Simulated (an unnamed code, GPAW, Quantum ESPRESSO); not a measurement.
**Bands by layer and vacuum level of monolayer VO2**

Aim: the bands that angle-resolved photoemission would see on monolayer VO2, and the vacuum level.

Method: DFT, PBEsol+U, plane-wave PAW, default files, scalar-relativistic, in the first sound run; inputs show where later runs differ, in the unnamed code, Quantum ESPRESSO 7.5 and GPAW 26.7.0.

This is a report of a sequence of runs, with most program output left out.

### Step 1. The starting structure

The structure is monoclinic, space group C2/m (No. 12). Conventional cell: a = 5.024 Å, b = 3.067 Å, c = 5.048 Å, α = 90.00°, β = 107.92°, γ = 90.00°. Nearest to V lie 6 O at 1.89 to 2.02 Å. Nearest to O lie 3 V at 1.89 to 2.02 Å. Farther neighbours and most contacts between anions are not listed.

As a file:

```cif
data_structure
_symmetry_space_group_name_H-M 'C2/m'
_symmetry_Int_Tables_number 12
_cell_length_a 5.0241
_cell_length_b 3.0672
_cell_length_c 5.0480
_cell_angle_alpha 90.000
_cell_angle_beta 107.916
_cell_angle_gamma 90.000
_cell_volume 74.02
loop_
_atom_site_label
_atom_site_type_symbol
_atom_site_symmetry_multiplicity
_atom_site_Wyckoff_symbol
_atom_site_fract_x
_atom_site_fract_y
_atom_site_fract_z
_atom_site_occupancy
V1 V 2 a 0.00000 0.00000 0.00000 1
O1 O 4 i 0.26167 0.00000 0.79892 1
```

### Step 2. The crystal that the slab is cut from

The crystal itself, as given and without relaxation, is the reference for what the surface changes.

Contents of input.yaml:

```yaml
crystal:
  lattice:
    - [2.512075, -1.533597, 0.0]
    - [2.512075, 1.533597, 0.0]
    - [-1.552908, 0.0, 4.803229]
  atoms:
    - { symbol: V, position: [0.0, 0.0, 0.0], spin: 2.0 }
    - { symbol: O, position: [0.261671, 0.261671, 0.79892] }
    - { symbol: O, position: [0.738329, 0.738329, 0.20108] }
magnetization:
  spin_polarized: true
kpoints:
  mp_grid: { grid: [10, 10, 6] }
scf:
  occupations: { method: fermi_dirac, width: 0.02 }
  n_extra_bands: 4
hamiltonian:
  xc: pbesol
  pseudopotentials: { kind: paw }
  hubbard: [{ species: V, l: d, u_eff: 3.25 }]
output:
  forces: true
  stress: true
```

The run is started by

```console
$ dft run input.yaml --threads 4 --pin off --max-ram 12288MiB --backend cpu --events-out ev --progress --plain --runs-dir out
```

The job ended after 17 s (4 threads of AMD EPYC 9R14 (Zen 4), shared host; peak memory 1.3 GiB; 58 s of CPU time).

This step gave:

| Quantity | Value |
| --- | --- |
| free energy | -4005.6540 eV |
| Fermi energy | 6.870 eV |
| gap by band count | 0.9590 eV |
| magnetization | 1.0000 μB |
| absolute magnetization | 1.248 μB |
| site moments | 0.8500, -0.05592, -0.05592 μB |
| symmetry operations | 4 |
| pressure | -9.406 GPa |

This run is spin-polarised, with a net moment of 1.00 μB a cell.

### Step 3. Relaxing the atoms

System of this step: VO2. The cell holds 3 atoms: 2 O and 1 V. Cell: a = 2.943 Å, b = 2.943 Å, c = 16.932 Å, α = 90.0°, β = 90.0°, γ = 62.8°. It derives from VO2. How the cell was made: sheets cut from a layered crystal; 1 sheet. Regions: L1, 1 atom (1 O); L2, 1 atom (1 V); L3, 1 atom (1 O). Vacuum lies along c.

Levels and vacuum steps follow bond lengths, so the atoms are relaxed first. A dispersion term is on.

Contents of input.yaml:

```yaml
crystal:
  lattice:
    - [2.943202433, 0.0, 0.0]
    - [1.344997885, 2.617903981, 0.0]
    - [0.0, 0.0, 16.9316665746]
  atoms:
    - { symbol: O, position: [0.367088742, 0.367088742, 0.557043014] }
    - { symbol: V, position: [0.690911298, 0.690911298, 0.5], spin: 2.0 }
    - { symbol: O, position: [0.014733855, 0.014733855, 0.442956986] }
magnetization:
  spin_polarized: true
kpoints:
  mp_grid: { grid: [8, 8, 1] }
scf:
  occupations: { method: fermi_dirac, width: 0.02 }
  n_extra_bands: 8
hamiltonian:
  xc: pbesol
  pseudopotentials: { kind: paw }
  dispersion: d3bj
  hubbard: [{ species: V, l: d, u_eff: 3.25 }]
output:
  forces: true
  write_potential: true
  volumetric_format: []
relax:
  f_tol: 0.03
  max_steps: 45
```

Run time: 15 s. Hardware: 4 threads; peak memory 0.79 GiB; 52 s of CPU time.

Relaxation path:

```csv
step,energy less that of the first step (eV),largest force component (eV/Å)
1,0.0000,0.7786
2,-0.0314,0.2018
3,-0.0337,0.0026
4,-0.0337,0.0025
4,-0.0337,0.0025
```

The atoms that moved most (Å):

```csv
atom,dx,dy,dz,length
O1,-0.003,-0.002,-0.043,0.043
O3,0.003,0.002,0.043,0.043
```

The relaxed structure:

```cif
data_structure
_symmetry_space_group_name_H-M 'P 1'
_symmetry_Int_Tables_number 1
_cell_length_a 2.9432
_cell_length_b 2.9432
_cell_length_c 16.9317
_cell_angle_alpha 90.000
_cell_angle_beta 90.000
_cell_angle_gamma 62.807
_cell_volume 130.46
loop_
_atom_site_label
_atom_site_type_symbol
_atom_site_fract_x
_atom_site_fract_y
_atom_site_fract_z
_atom_site_occupancy
O1 O 0.36642 0.36642 0.55449 1
V2 V 0.69091 0.69091 0.50000 1
O3 O 0.01540 0.01540 0.44551 1
```

This step gave:

| Quantity | Value |
| --- | --- |
| free energy | -4005.9426 eV |
| Fermi energy | -3.008 eV |
| magnetization | 1 μB |
| absolute magnetization | 1.232 μB |
| site moments | -0.05173, 0.8356, -0.05173 μB |
| gap on the k-mesh | 0.9901 eV |
| ionisation potential, upper face | 7.460 eV |
| upper vacuum level less the lowest empty level (Kohn–Sham affinity) | 6.469 eV |
| ionisation potential, lower face | 7.460 eV |

The relaxation ends 11 meV an atom lower, with a largest force component of 0.0025 eV/Å.

### Step 4. Layer-resolved bands, DOS and potential

The main run: bands along the zone's path, the projected DOS and the planar potential.

Contents of input.yaml:

```yaml
crystal:
  lattice:
    - [2.9432024332, -1.0e-10, 0.0]
    - [1.344997885, 2.6179039807, 0.0]
    - [0.0, 0.0, 16.9316665746]
  atoms:
    - { symbol: O, position: [0.366418986, 0.366418986, 0.5544900871] }
    - { symbol: V, position: [0.6909112983, 0.6909112983, 0.5], spin: 2.0 }
    - { symbol: O, position: [0.0154036107, 0.0154036107, 0.4455099129] }
magnetization:
  spin_polarized: true
kpoints:
  mp_grid: { grid: [10, 10, 1] }
scf:
  occupations: { method: fermi_dirac, width: 0.02 }
  n_extra_bands: 8
hamiltonian:
  xc: pbesol
  pseudopotentials: { kind: paw }
  hubbard: [{ species: V, l: d, u_eff: 3.25 }]
output:
  forces: true
  write_potential: true
  volumetric_format: []
  efg: { contact_densities: true }
  dos:
    projected: true
    de: 0.05
    e_range: [-30, 12]
    method: { smearing: { sigma: 0.12, scheme: gaussian } }
  eigenstates:
    kpoints:
      - [0.5, 0.0, 0.0]
      - [0.45833333, 0.0, 0.0]
      - [0.41666667, 0.0, 0.0]
      - [0.375, 0.0, 0.0]
      - [0.33333333, 0.0, 0.0]
      - [0.29166667, 0.0, 0.0]
      # [... 40 more points ...]
      - [0.04545455, -0.04545455, 0.0]
      - [0.02272727, -0.02272727, 0.0]
    e_range: [-8.0, 6.0]
    unfold:
      supercell_matrix: [[1, 0, 0], [0, 1, 0], [0, 0, 1]]
      layers:
        axis: 3
        edges: [0.209266, 0.41598, 0.464563, 0.535437, 0.58402, 0.790734]
```

The job ended after 12 s (4 threads; peak memory 0.96 GiB; 44 s of CPU time).

Numbers from this step:

```
free energy                                                         : -4005.6772 eV
Fermi energy                                                        : -3.001 eV
magnetization                                                       : 1.0000 μB
site moments                                                        : -0.05184, 0.8358, -0.05184 μB
gap on the k-mesh                                                   : 0.9845 eV
zero of energy                                                      : valence-band maximum
share of occupied states in no projected shell                      : 0.006 of the occupied states in the window
ionisation potential, upper face                                    : 7.455 eV
upper vacuum level less the lowest empty level (Kohn–Sham affinity) : 6.470 eV
ionisation potential, lower face                                    : 7.455 eV
```

A(k,E), total, spin up over k along the path and E. Zero: valence-band maximum.

Ten even steps from '0' (0.03 eV⁻¹) to '9' (3.90 eV⁻¹), each cell a mean:
```
333335666533333333200000123566
332132000232123333567666433200
012210000002320000000011210000
000000000000000000000000000000
000001111222100000000111000011
444433222235676555666545665322
333333101320001222100111113320
000000232000000000000000000023
000110000000000000000000000000
013323201333333222210000233320
332332374222100111233225543237
432004989631233332100242000488
110134201432001111344310013320
543212000132333332355653321200
232120000013345557632234213000
112200000000235774320011320000
666520000025653112344433342000
001467666762100000013445667766
023334554433200000013332112355
320000000000132001320000000000
000000000000001332000000000000
000000000000000000000000000000
```
Columns: k along the path (Å⁻¹) from 0 to 4.50 (not evenly spaced); rows upwards: E (eV) from -7.19 to 4.98.

A(k,E), total, spin dn over k along the path and E. Zero: valence-band maximum.

Ten even steps from '0' (0.02 eV⁻¹) to '9' (4.02 eV⁻¹), each cell a mean:
```
332233000134443333566543223310
013543333100000000001112344333
333100001233100001333333310000
112210000013675443212333110000
554433333465345666665445665433
111123333310000000000000001333
000000000000000000000000000000
000000000000000000000000000000
000000000000000000000000000000
000000000000000000000000000000
001331121023200000000001333112
332126989620133222100132001598
112323111442001112345310024411
663131000022456664576666553000
002200000003321225510012210000
432110000013245763231022210000
345654334455542002345532344433
001346777643330000035666666777
232100000000013333310000000000
100000000000000000000000000000
000000000000000000000000000000
000000000000000000000000000000
```
Columns: k along the path (Å⁻¹) from 0 to 4.50 (not evenly spaced); rows upwards: E (eV) from -7.19 to 4.98.

A(k,E), top over k along the path and E. Zero: valence-band maximum.

Ten even steps from '_' (0.002 eV⁻¹) to '@' (0.433 eV⁻¹), each cell a mean:
```
______........................______....__________........__
______......______....________________..................____
______________________....__________________________________
________________________....________________________________
__________________....______________________........________
________....______________________________..__............__
____________________________________________________________
____________________________________________________________
____________________________________________________________
__________________....::::..........______________..________
__..::++++::..::....--==::..__________..______::++++**--..::
++++--....**@@@@@@##--..::==++======..____..==--____..++@@@@
..........::......::....____..::::--==++**==..______..::....
++==--....__________....::--========++####%%##==--::..______
..::--::..____________--++==------++==::....::==::....______
::....::____________..::....--++++--::..____....::::________
----======------------------::____..::::--::::..::====------
____..::--====--====--::::..__________..::----====--==++====
..::::....................__..........__......________......
..________________________..________________________________
____________________________________________________________
____________________________________________________________
```
Columns: k along the path (Å⁻¹) from 0 to 4.50 (not evenly spaced); rows upwards: E (eV) from -7.19 to 4.98.

A(k,E), middle over k along the path and E. Zero: valence-band maximum.

Ten even steps from '0' (0.02 eV⁻¹) to '9' (2.57 eV⁻¹), each cell a mean:
```
776577666678888778888754457876
556776333343234444688899998633
556421001246532112445666631000
223321000013786544224554211000
766555556798668999987677787555
666667776546888778998756776777
443344223421012343111122113432
000000342000000000000000000024
000110000000000000000000000000
013223201232222222110000243320
432221253122100111123335433225
331014657521122221100242000365
111122101321000111233210012210
543111000021334433455654321100
122210000002333335421123211000
222200000012235663220012320000
456653222356642002334332344322
001479999963210000024556779999
123223444332211111112221111344
210000000000122001210000000000
000000000000000221000000000000
000000000000000000000000000000
```
Columns: k along the path (Å⁻¹) from 0 to 4.50 (not evenly spaced); rows upwards: E (eV) from -7.19 to 4.98.

Peaks of A(k,E) at the labelled points: for each region the eleven nearest the zero at most, each over 6 % of that point's highest, and the highest may be left out; weight and spread sum the levels within three half widths or 0.3 eV, so near peaks share levels. Peaks of the spectral function, the first 40 of 127 rows:

```csv
point,weight on,E (eV),A (1/eV),weight near the peak,rms spread of levels (eV)
S,total,-3.91,8.548,4,0.124
S,total,-2.75,4.026,2,0.143
S,total,-2.35,7.585,3,0.068
S,total,-1.49,5.924,2,0.036
S,total,-0.99,3.522,1,0
S,total,1.51,3.499,1,0
S,total,1.89,3.618,1,0
S,total,2.35,3.608,1,0
S,total,2.73,3.531,1,0
S,total,3.69,3.468,1,0
S,total,4.11,3.558,1,0
S,top,-5.51,0.146,0.077,0.115
S,top,-3.91,0.381,0.146,0.088
S,top,-2.75,0.293,0.162,0.143
S,top,-2.45,0.357,0.132,0.068
S,top,-1.49,0.541,0.19,0.036
S,top,1.51,0.075,0.022,0
S,top,1.89,0.038,0.009,0
S,top,2.35,0.093,0.028,0
S,top,4.11,0.06,0.018,0
S,top,4.71,0.067,0.028,0.063
S,top,4.77,0.067,0.028,0.063
S,middle,-3.89,2.348,1.206,0.135
S,middle,-2.75,1.407,0.698,0.143
S,middle,-2.43,1.708,0.726,0.071
S,middle,-2.35,1.738,0.726,0.071
S,middle,-1.49,1.497,0.477,0.036
S,middle,-0.99,2.704,0.821,0
S,middle,1.51,2.502,0.711,0
S,middle,1.89,2.893,0.815,0
S,middle,2.35,2.394,0.642,0
S,middle,2.73,3.047,0.882,0
S,middle,3.69,2.904,0.847,0
Γ,total,-4.89,8.263,4,0.091
Γ,total,-4.77,7.852,4,0.091
Γ,total,-4.35,3.857,1,0
Γ,total,-1.51,6.596,2,0.036
Γ,total,-1.13,11.29,5,0.129
Γ,total,-0.85,4.796,4,0.123
Γ,total,0.99,3.32,1,0
```

The DOS has structure finer than the step of the table below, so its rows give means over 1 eV, whole bins alone (the curve runs from -20.4 to 8.64 eV). Peaks (eV: height): total -17.0: 5.49, -4.8: 3.85, -2.7: 4.11, 4.6: 4.36; O 2p -4.8: 2.63, -2.7: 3.26, -1.0: 2.54, 4.6: 1.30; V 3d 1.8: 2.38, 2.7: 3.21, 4.0: 2.32, 4.6: 2.78; V 4p* 7.4: 0.780, 7.9: 0.961; O 2s -17.0: 4.98.

* holds the states left over by the projection beside any projected weight of its own. The DOS by E, zero at the valence-band maximum; means over each step; values in states/eV/cell:

```
E (eV)   total     O 2p     V 3d    V 4p*     O 2s     V 4s
   -19  0.0780  0.00179  0.00132   2.1e-4   0.0504   0.0242
   -18   0.917   0.0196   0.0271   0.0110    0.688    0.169
   -17    2.97   0.0234    0.223   0.0344     2.63   0.0471
   -16  0.0383   1.5e-5   8.7e-4   4.1e-4   0.0368   6.7e-6
   -15       0        0        0        0        0        0
   -14       0        0        0        0        0        0
   -13       0        0        0        0        0        0
   -12       0        0        0        0        0        0
   -11       0        0        0        0        0        0
   -10       0        0        0        0        0        0
    -9       0        0        0        0        0        0
    -8       0        0        0        0        0        0
    -7  1.1e-4   6.4e-5   4.4e-5        0        0   4.8e-6
    -6   0.289    0.176   0.0968  0.00209  0.00414   0.0101
    -5    2.72     1.83    0.778   0.0318   0.0341   0.0419
    -4    2.79     2.08    0.580   0.0363   0.0557   0.0383
    -3    2.65     2.03    0.509   0.0395   0.0381   0.0327
    -2    1.99     1.68    0.251   0.0292   0.0207  0.00769
    -1    1.96     1.57    0.355   0.0202  0.00663  0.00394
     0   0.611    0.254    0.342  0.00709  0.00439  0.00439
     1   0.191   0.0254    0.161  0.00196  0.00148  0.00102
     2    2.40    0.416     1.92   0.0314   0.0102   0.0150
     3    1.59    0.184     1.37   0.0146  0.00510  0.00863
     4    2.33    0.505     1.67   0.0488   0.0919   0.0111
     5    2.41    0.746     1.53   0.0523   0.0749  0.00913
     6  0.0966   0.0346   0.0570  0.00242   9.4e-4  0.00164
     7   0.339  0.00648  0.00305    0.226   0.0285   0.0747
     8   0.852   0.0146  0.00580    0.685   0.0315    0.115
```

Sums over each group's atoms; a table of it gives point samples, which can step over narrow peaks. Table of DOS of the group by E, zero at the valence-band maximum; values in states/eV:

| E (eV) | layer 1: O 2p | layer 3: O 2p | layer 2: V 3d | layer 2: V 4s | layer 1: O 2s | layer 3: O 2s |
| --- | --- | --- | --- | --- | --- | --- |
| -20 | 0 | 0 | 0 | 0 | 0 | 0 |
| -19 | 7.4e-6 | 7.4e-6 | 1.2e-5 | 2.1e-4 | 2.0e-4 | 2.0e-4 |
| -18 | 0.00959 | 0.00959 | 0.0160 | 0.175 | 0.311 | 0.311 |
| -17 | 0.0161 | 0.0161 | 0.308 | 0.0248 | 1.94 | 1.94 |
| -16 | 0 | 0 | 0 | 0 | 2.9e-6 | 2.9e-6 |
| -15 | 0 | 0 | 0 | 0 | 0 | 0 |
| -14 | 0 | 0 | 0 | 0 | 0 | 0 |
| -13 | 0 | 0 | 0 | 0 | 0 | 0 |
| -12 | 0 | 0 | 0 | 0 | 0 | 0 |
| -11 | 0 | 0 | 0 | 0 | 0 | 0 |
| -10 | 0 | 0 | 0 | 0 | 0 | 0 |
| -9 | 0 | 0 | 0 | 0 | 0 | 0 |
| -8 | 0 | 0 | 0 | 0 | 0 | 0 |
| -7 | 0 | 0 | 0 | 0 | 0 | 0 |
| -6 | 0.0496 | 0.0496 | 0.0661 | 0.00613 | 9.7e-4 | 9.7e-4 |
| -5 | 0.919 | 0.919 | 0.760 | 0.0439 | 0.0172 | 0.0172 |
| -4 | 1.14 | 1.14 | 0.549 | 0.0469 | 0.0379 | 0.0379 |
| -3 | 1.01 | 1.01 | 0.559 | 0.0331 | 0.0213 | 0.0213 |
| -2 | 0.520 | 0.520 | 0.180 | 0.00403 | 0.00463 | 0.00463 |
| -1 | 1.06 | 1.06 | 0.449 | 0.00543 | 0.00282 | 0.00282 |
| 0 | 0.158 | 0.158 | 0.384 | 0.00523 | 0.00196 | 0.00196 |
| 1 | 0.00329 | 0.00329 | 0.0831 | 1.4e-4 | 8.6e-5 | 8.6e-5 |
| 2 | 0.279 | 0.279 | 2.29 | 0.0162 | 0.00289 | 0.00289 |
| 3 | 0.0784 | 0.0784 | 0.964 | 0.00472 | 0.00148 | 0.00148 |
| 4 | 0.329 | 0.329 | 2.08 | 0.0156 | 0.0749 | 0.0749 |
| 5 | 0.329 | 0.329 | 1.36 | 0.00936 | 0.0345 | 0.0345 |
| 6 | 3.1e-4 | 3.1e-4 | 9.1e-4 | 3.5e-5 | 6.3e-6 | 6.3e-6 |
| 7 | 0.00301 | 0.00301 | 0.00313 | 0.0880 | 0.0180 | 0.0180 |
| 8 | 0.00350 | 0.00350 | 0.00574 | 0.0475 | 0.00873 | 0.00873 |

Simulated valence spectra by photon energy, shown to 13 eV, since a deeper line would dwarf them at some energies; the 100 % can be that line's tail at the edge; this run's widths, added to any smearing of the DOS itself: Gaussian 0.3 eV, Lorentzian 0.2 eV plus 0.03 an eV of depth. The intensity by binding energy, zero at the valence-band maximum; values in % of the maximum within 13 eV:

```csv
binding energy (eV),21.2 eV,40.8 eV,60 eV,1486.7 eV,9251.7 eV
-1.0,1.87,1.97,2.02,2.28,2.34
-0.5,3.75,4.08,4.24,4.45,3.60
0.0,20.9,24.1,25.7,26.0,15.4
0.5,32.6,37.1,39.2,38.8,21.6
1.0,69.9,69.7,69.5,57.2,30.5
1.5,68.4,65.5,64.1,51.9,34.0
2.0,56.2,55.2,54.7,48.3,36.6
2.5,94.1,93.7,93.5,88.8,79.6
3.0,80.2,81.0,81.4,80.0,77.5
3.5,61.9,62.4,62.7,62.5,66.1
4.0,83.5,84.9,85.6,90.2,99.1
4.5,93.1,96.9,98.8,99.7,91.2
5.0,74.3,77.9,79.7,80.6,76.6
5.5,37.3,39.5,40.6,43.0,47.5
6.0,12.3,13.2,13.6,15.2,18.1
6.5,4.70,4.99,5.14,6.38,8.41
7.0,2.45,2.60,2.67,3.92,5.93
7.5,1.62,1.73,1.79,3.14,5.34
8.0,1.18,1.27,1.32,2.82,5.27
8.5,0.902,0.993,1.04,2.72,5.46
9.0,0.718,0.809,0.858,2.74,5.84
9.5,0.587,0.682,0.733,2.87,6.39
10.0,0.490,0.592,0.648,3.10,7.12
10.5,0.416,0.529,0.592,3.42,8.08
11.0,0.358,0.486,0.557,3.87,9.31
11.5,-,0.460,0.543,4.46,10.9
12.0,-,0.450,0.547,5.27,13.0
12.5,-,0.456,0.574,6.37,15.9
```

Maxima picked by a test of local sharpness, so broad peaks and shoulders can be missing; peaks within 0.45 eV of a curve's cut are left out. Valence peaks, by row:

| photon energy (eV) | binding energy (eV) | height (% of the maximum within 13 eV) | main shell | its share (%) |
| --- | --- | --- | --- | --- |
| 21.2 | 4.539 | 93.53 | O 2p | 79.01 |
| 21.2 | 2.689 | 100 | O 2p | 86.42 |
| 21.2 | 1.139 | 73.72 | O 2p | 89.69 |
| 40.8 | 17.09 | 22.24 | O 2s | 70.94 |
| 40.8 | 4.589 | 97.51 | O 2p | 69.43 |
| 40.8 | 2.689 | 100 | O 2p | 79.46 |
| 40.8 | 1.089 | 72.34 | O 2p | 82.73 |
| 60 | 17.09 | 34.42 | O 2s | 78.57 |
| 60 | 4.589 | 99.52 | O 2p | 64.98 |
| 60 | 2.689 | 100 | O 2p | 75.89 |
| 60 | 1.089 | 71.73 | O 2p | 79.69 |
| 1487 | 17.04 | 640.4 | O 2s | 98.02 |
| 1487 | 4.539 | 100 | O 2p | 43.38 |
| 1487 | 2.689 | 96.1 | O 2p | 52.78 |
| 1487 | 1.089 | 58.32 | O 2p | 65.51 |
| 1487 | 0.3394 | 39.25 | V 3d | 62.88 |
| 9252 | 17.04 | 1612 | O 2s | 97.71 |
| 9252 | 4.039 | 100 | O 2s | 49.77 |
| 9252 | 2.739 | 89.39 | O 2s | 45.03 |
| 9252 | 1.539 | 34.19 | O 2p | 44.3 |
| 9252 | 0.2894 | 23.15 | O 2s | 33.5 |

[end of part 1 of 3]

[Logs are printed without paths, hosts, clocks, repeated set-up lines and the standing remarks that a program may print on its own settings, such as how far it seeks lower states.]

[Hosts, paths, dates, database ids (printed as entryN), source tags and the programs' standing remarks are cut or masked in the printed files.]

[Maps of the electrostatic potential energy from the unnamed code leave out the sawtooth potential of an applied field or a dipole correction, so their vacuum need not be flat; work functions include it.]
